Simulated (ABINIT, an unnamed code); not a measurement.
# BN (Qingsongite): one start, several treatments of the self-energy, part 2 of 2

Aim: compare treatments of exchange, screening and correlation for the gap of BN (Qingsongite).

ABINIT 10.8.3.22 (patched build); LDA and many-body steps on it, plane waves. Known limits of the many-body steps: not at the basis limit; coarse k mesh.

So far. Step 5 (G0W0, von der Linden-Horsch plasmon pole): Against G0W0 in ABINIT (6×6×6 mesh, 34 bands, screening to 141.5 eV, Godby-Needs plasmon pole), the gap moves by −0.014 eV. Step 6 (G0W0, Hybertsen-Louie plasmon pole): Against G0W0 in ABINIT (6×6×6 mesh, 34 bands, screening to 141.5 eV, Godby-Needs plasmon pole), the gap moves by +0.065 eV.

**7. One-shot COHSEX**

This step: one-shot COHSEX on LDA, plane waves, norm-conserving pseudopotentials.

Contents of run.abi:

```
acell 3*1.0 Angstrom
rprim 
  -0.000000000000 1.807500000000 1.807500000000
  1.807500000000 0.000000000000 1.807500000000
  1.807500000000 1.807500000000 -0.000000000000
ntypat 2
znucl 5 7
natom 2
typat 1 2
xred 
  0.000000000000 0.000000000000 0.000000000000
  0.250000000000 0.250000000000 0.250000000000
pp_dirpath "pseudos"
pseudos "B.upf, N.upf"
ecut 36
ngkpt 6 6 6
nshiftk 1
shiftk 0 0 0
kptopt 1
chksymbreak 0
istwfk *1
occopt 1
irdwfk 1
optdriver 4
nband 34
gwcalctyp 7
ecutsigx 36
symsigma 1
nkptgw 2
kptgw 
  0.0000000000 0.0000000000 0.0000000000
  0.5000000000 0.5000000000 0.0000000000
bdgw 
  2 7
  3 6
ecuteps 5.2
irdscr 1
indata_prefix "in"
outdata_prefix "out"
tmpdata_prefix "tmp"
```

Started as:

```console
$ abinit run.abi > log
```

Numbers of over 12 decimals in the logs are rounded to 6 here.

Output:

```text
.Version 10.8.3.22 of ABINIT. v10.8.2 released Aug 2026.

 Symmetries : space group F-4 3 m (#216); Bravais cF (face-center cubic)
[... echo of the input left out ...]
== DATASET  1 ==================================================================
-   mpi_nproc: 1, omp_nthreads: -1 (-1 if OMP is not activated)

--- !DatasetInfo
iteration_state: {dtset: 1, }
dimensions: {natom: 2, nkpt: 16, mband: 34, nsppol: 1, nspinor: 1, nspden: 1, mpw: 869, }
cutoff_energies: {ecut:  36.0, pawecutdg:  -1.0, }
[...]
Band     E0 <VxcDFT>   SigX SigC(E0)      Z dSigC/dE  Sig(E)    E-E0       E
[...]
5  12.426 -12.866  -7.423  -6.146   1.000   0.000 -13.570  -0.703  11.722
        6  17.261 -12.887  -6.730  -6.681   1.000   0.000 -13.411  -0.524  16.737

== END DATASET(S) ==============================================================
================================================================================

 -outvars: echo values of variables after computation  --------
           etotal      0.0000000000E+00
            nband          34
             nkpt          16
          spgroup         216
 [... the other variables as echoed above ...]

 Calculation completed.
```

Numbers from this step:

| Quantity | Value |
| --- | --- |
| quasiparticle gap on the points computed | 7.298 eV |
| starting gap on the mesh | 4.420 eV |
| k of the valence top | 0, 0, 0 |
| k of the conduction bottom | 0.5, 0.5, 0 |
| least direct quasiparticle gap on the computed points | 11.88 eV |

Against G0W0 in ABINIT (6×6×6 mesh, 34 bands, screening to 141.5 eV, Godby-Needs plasmon pole), the gap moves by +1.202 eV.

**8. One-shot Hartree-Fock**

This step: one-shot Hartree-Fock on LDA, plane waves, norm-conserving pseudopotentials.

run.abi, as its differences from that of step 7:

```diff
@@ -24,4 +24,4 @@
 optdriver 4
-nband 34
-gwcalctyp 7
+nband 8
+gwcalctyp 5
 ecutsigx 36
@@ -35,4 +35,4 @@
   3 6
-ecuteps 5.2
-irdscr 1
+ixc_sigma 40
+fftgw 31
 indata_prefix "in"
```

Started as:

```console
$ abinit run.abi > log
```

Output:

```text
.Version 10.8.3.22 of ABINIT. v10.8.2 released Aug 2026.

 Symmetries : space group F-4 3 m (#216); Bravais cF (face-center cubic)
[... echo of the input left out ...]
== DATASET  1 ==================================================================
-   mpi_nproc: 1, omp_nthreads: -1 (-1 if OMP is not activated)

--- !DatasetInfo
iteration_state: {dtset: 1, }
dimensions: {natom: 2, nkpt: 16, mband: 8, nsppol: 1, nspinor: 1, nspden: 1, mpw: 869, }
cutoff_energies: {ecut:  36.0, pawecutdg:  -1.0, }
[...]
Band     E0 <VxcDFT>   SigX SigC(E0)      Z dSigC/dE  Sig(E)    E-E0       E
[...]
5  12.426 -12.866  -7.423   0.000   1.000   0.000  -7.423   5.443  17.869
        6  17.261 -12.887  -6.730   0.000   1.000   0.000  -6.730   6.157  23.417

== END DATASET(S) ==============================================================
================================================================================

 -outvars: echo values of variables after computation  --------
           etotal      0.0000000000E+00
            nband           8
             nkpt          16
          spgroup         216
 [... the other variables as echoed above ...]

 Calculation completed.
```

Numbers from this step:

```
quasiparticle gap on the points computed              : 13.58 eV
starting gap on the mesh                              : 4.420 eV
k of the valence top                                  : 0, 0, 0
k of the conduction bottom                            : 0.5, 0.5, 0
least direct quasiparticle gap on the computed points : 19.17 eV
```

Against G0W0 in ABINIT (6×6×6 mesh, 34 bands, screening to 141.5 eV, Godby-Needs plasmon pole), the gap moves by +7.488 eV.

**9. Screening, 6×6×6 mesh, 34 bands, screening to 141.5 eV**

This step: RPA screening on LDA, plane waves, norm-conserving pseudopotentials.

run.abi, as its differences from that of step 8:

```diff
@@ -23,16 +23,14 @@
 irdwfk 1
-optdriver 4
-nband 8
-gwcalctyp 5
-ecutsigx 36
-symsigma 1
-nkptgw 2
-kptgw 
-  0.0000000000 0.0000000000 0.0000000000
-  0.5000000000 0.5000000000 0.0000000000
-bdgw 
-  2 7
-  3 6
-ixc_sigma 40
-fftgw 31
+optdriver 3
+nband 34
+ecuteps 5.2
+inclvkb 2
+awtr 1
+symchi 1
+gwcalctyp 2
+nfreqre 16
+freqremax 40 eV
+nfreqim 8
+spmeth 1
+nomegasf 120
 indata_prefix "in"
```

Started as:

```console
$ abinit run.abi > log
```

Output:

```text
.Version 10.8.3.22 of ABINIT. v10.8.2 released Aug 2026.

 Symmetries : space group F-4 3 m (#216); Bravais cF (face-center cubic)
[... echo of the input left out ...]
== DATASET  1 ==================================================================
-   mpi_nproc: 1, omp_nthreads: -1 (-1 if OMP is not activated)

--- !DatasetInfo
iteration_state: {dtset: 1, }
dimensions: {natom: 2, nkpt: 16, mband: 34, nsppol: 1, nspinor: 1, nspden: 1, mpw: 869, }
cutoff_energies: {ecut:  36.0, pawecutdg:  -1.0, }
electrons: {nelect:   8.00000000E+00, charge:   0.00000000E+00, occopt:   1.00000000E+00, tsmear:   1.00000000E-02, }

 SCREENING: Calculation of the susceptibility and dielectric matrices

 Based on a program developped by R.W. Godby, V. Olevano, G. Onida, and L. Reining.
 Incorporated in ABINIT by V. Olevano, G.-M. Rignanese, and M. Torrent.
.Using double precision arithmetic ; gwpc =  8

[... cell and pseudopotentials left out ...]
--------------------------------------------------------------------------------

 ==== K-mesh for the wavefunctions ====
 Number of points in the irreducible wedge :    16
[... list of points left out ...]
 Together with 24 symmetry operations and time-reversal symmetry
 yields   216 points in the full Brillouin Zone.

 ==== Q-mesh for the screening function ====
 Number of points in the irreducible wedge :    16
[... list of points left out ...]
 Together with 24 symmetry operations and time-reversal symmetry
 yields   216 points in the full Brillouin Zone.

 setmesh: FFT mesh size selected  =    18x   18x   18
          total number of points  =         5832

 vcoul_init : cutoff-mode = AUXILIARY_FUNCTION
 q-points for optical limit:   1
     1)      0.000010    0.000020    0.000030

- screening: taking advantage of time-reversal symmetry
- Maximum band index for partially occupied states nbvw = 4
- Remaining bands to be divided among processors   nbcw = 30
- Number of bands treated by each node ~30

 Number of electrons calculated from density =    8.0000; Expected =    8.0000
 average of density, n =  0.100376
 r_s =    1.3348
 omega_plasma =   30.5612 [eV]

 calculating chi0 at frequencies [eV] :
  1    0.000000E+00    0.000000E+00
  2    2.666667E+00    0.000000E+00
  3    5.333333E+00    0.000000E+00
[...]
23    0.000000E+00    7.783396E+01
 24    0.000000E+00    1.095911E+02

--------------------------------------------------------------------------------
  q-point number  1        q = ( 0.000000, 0.000000, 0.000000) [r.l.u.]
--------------------------------------------------------------------------------
[... chi0 elements left out ...]
  [... further frequencies ...]

 No. of calculated frequencies >  15, stop printing
 For q-point:  0.000010 0.000020 0.000030
  dielectric constant =   4.4500
  dielectric constant without local fields =   4.7963

  Average fulfillment of the sum rule on Im[epsilon] for q-point    1 :     69.95  [%]
[... wings left out ...]
  q-point number  2        q = ( 0.166667, 0.000000, 0.000000) [r.l.u.]
--------------------------------------------------------------------------------
[... chi0 elements left out ...]
  [... further frequencies ...]

 No. of calculated frequencies >  15, stop printing
  Average fulfillment of the sum rule on Im[epsilon] for q-point    2 :     90.67  [%]

 [... 14 further q-points ...]
```

This step gave:

* ε∞ with local fields, on this mesh, along the program's q direction: 4.45
* the same without local fields: 4.796
* plasma frequency: 30.56 eV
* plane waves in the screening matrix: 59

**10. G0W0, contour deformation**

This step: G0W0 on LDA, plane waves, norm-conserving pseudopotentials.

run.abi, as its differences from that of step 9:

```diff
@@ -23,14 +23,16 @@
 irdwfk 1
-optdriver 3
+optdriver 4
 nband 34
+gwcalctyp 2
+ecutsigx 36
+symsigma 1
+nkptgw 2
+kptgw 
+  0.0000000000 0.0000000000 0.0000000000
+  0.5000000000 0.5000000000 0.0000000000
+bdgw 
+  2 7
+  3 6
 ecuteps 5.2
-inclvkb 2
-awtr 1
-symchi 1
-gwcalctyp 2
-nfreqre 16
-freqremax 40 eV
-nfreqim 8
-spmeth 1
-nomegasf 120
+irdscr 1
 indata_prefix "in"
```

Started as:

```console
$ abinit run.abi > log
```

Output:

```text
.Version 10.8.3.22 of ABINIT. v10.8.2 released Aug 2026.

 Symmetries : space group F-4 3 m (#216); Bravais cF (face-center cubic)
[... echo of the input left out ...]
== DATASET  1 ==================================================================
-   mpi_nproc: 1, omp_nthreads: -1 (-1 if OMP is not activated)

--- !DatasetInfo
iteration_state: {dtset: 1, }
dimensions: {natom: 2, nkpt: 16, mband: 34, nsppol: 1, nspinor: 1, nspden: 1, mpw: 869, }
cutoff_energies: {ecut:  36.0, pawecutdg:  -1.0, }
[...]
Band     E0 <VxcDFT>   SigX SigC(E0)      Z dSigC/dE  Sig(E)    E-E0       E
[...]
6  17.261 -12.887  -6.730  -4.843   0.846  -0.182 -11.776   1.111  18.372
        6   0.000   0.000   0.000  -0.001   0.000   0.000  -0.001  -0.001  -0.001

== END DATASET(S) ==============================================================
================================================================================

 -outvars: echo values of variables after computation  --------
           etotal      0.0000000000E+00
            nband          34
             nkpt          16
          spgroup         216
 [... the other variables as echoed above ...]

 Calculation completed.
```

This step gave:

```
G0W0 gap on the points computed              : 6.153 eV
starting gap on the mesh                     : 4.420 eV
k of the valence top                         : 0, 0, 0
k of the conduction bottom                   : 0.5, 0.5, 0
least direct G0W0 gap on the computed points : 10.93 eV
```

Against G0W0 in ABINIT (6×6×6 mesh, 34 bands, screening to 141.5 eV, Godby-Needs plasmon pole), the gap moves by +0.057 eV.

**11. Side by side**

```csv
run,mesh,bands,screening cutoff (eV),DFT gap (eV),gap on the mesh (eV),direct (eV),ε∞ used
"G0W0, Godby-Needs plasmon pole",6×6×6,34,141.5,4.420,6.096,10.880,4.44
"G0W0, von der Linden-Horsch plasmon pole",6×6×6,34,141.5,4.420,6.082,10.922,4.44
"G0W0, Hybertsen-Louie plasmon pole",6×6×6,34,141.5,4.420,6.161,11.039,4.44
one-shot COHSEX,6×6×6,34,141.5,4.420,7.298,11.879,4.44
one-shot Hartree-Fock,6×6×6,-,-,4.420,13.584,19.168,-
"G0W0, contour deformation",6×6×6,34,141.5,4.420,6.153,10.926,4.45
```

**12. Summary of results**

```yaml
g0w0_godby_needs_plasmon_pole: 6.096 eV
g0w0_von_der_linden_horsch_plasmon_pole: 6.082 eV
g0w0_hybertsen_louie_plasmon_pole: 6.161 eV
one_shot_cohsex: 7.298 eV
one_shot_hartree_fock: 13.584 eV
g0w0_contour_deformation: 6.153 eV
known_limits: not at the basis limit; coarse k mesh
```

**Reading.** G0W0, von der Linden-Horsch plasmon pole: −0.014 eV against G0W0, Godby-Needs plasmon pole. G0W0, Hybertsen-Louie plasmon pole: +0.065 eV against G0W0, Godby-Needs plasmon pole. One-shot COHSEX: +1.202 eV against G0W0, Godby-Needs plasmon pole. One-shot Hartree-Fock: +7.488 eV against G0W0, Godby-Needs plasmon pole. G0W0, contour deformation: +0.057 eV against G0W0, Godby-Needs plasmon pole. Bare exchange alone opens the gap to 13.58 eV; against G0W0, correlation takes back 7.49 eV. Static COHSEX lies above G0W0: it lacks the factor Z and overstates the Coulomb hole of the filled states. Bands and cutoff are finite, so the gap is not at the basis limit. The miss can reach some tenths of an eV and take either sign; the mesh is an error of its own. In the G0W0 runs levels were corrected at 2 k points alone, so a gap called «on the mesh» is the least over those, and an edge elsewhere would be missed. The 6×6×6 mesh is coarse for this cell, which bears on the long-range parts of exchange and screening.

[Paths, hosts, dates, memory and timing lines, banners, echoed tables and standing remarks are left out of the program output.]

[Logs are printed without paths, hosts, clocks, repeated set-up lines and the standing remarks that a program may print on its own settings, such as how far it seeks lower states.]

[Runs of the session that timed out or met a known fault of the program may be left out.]

[Hosts, paths, dates, database ids (printed as entryN), source tags and the programs' standing remarks are cut or masked in the printed files.]

[G0W0 gaps are taken among the corrected bands and points alone; a level outside them can change the order at an edge.]

[Where the unnamed code stands beside ABINIT at settings called matched, ABINIT's density can come from a denser mesh and the files from another edition; pairs whose starting gaps differed by over 0.03 eV were left out, so agreement reads better than it is.]
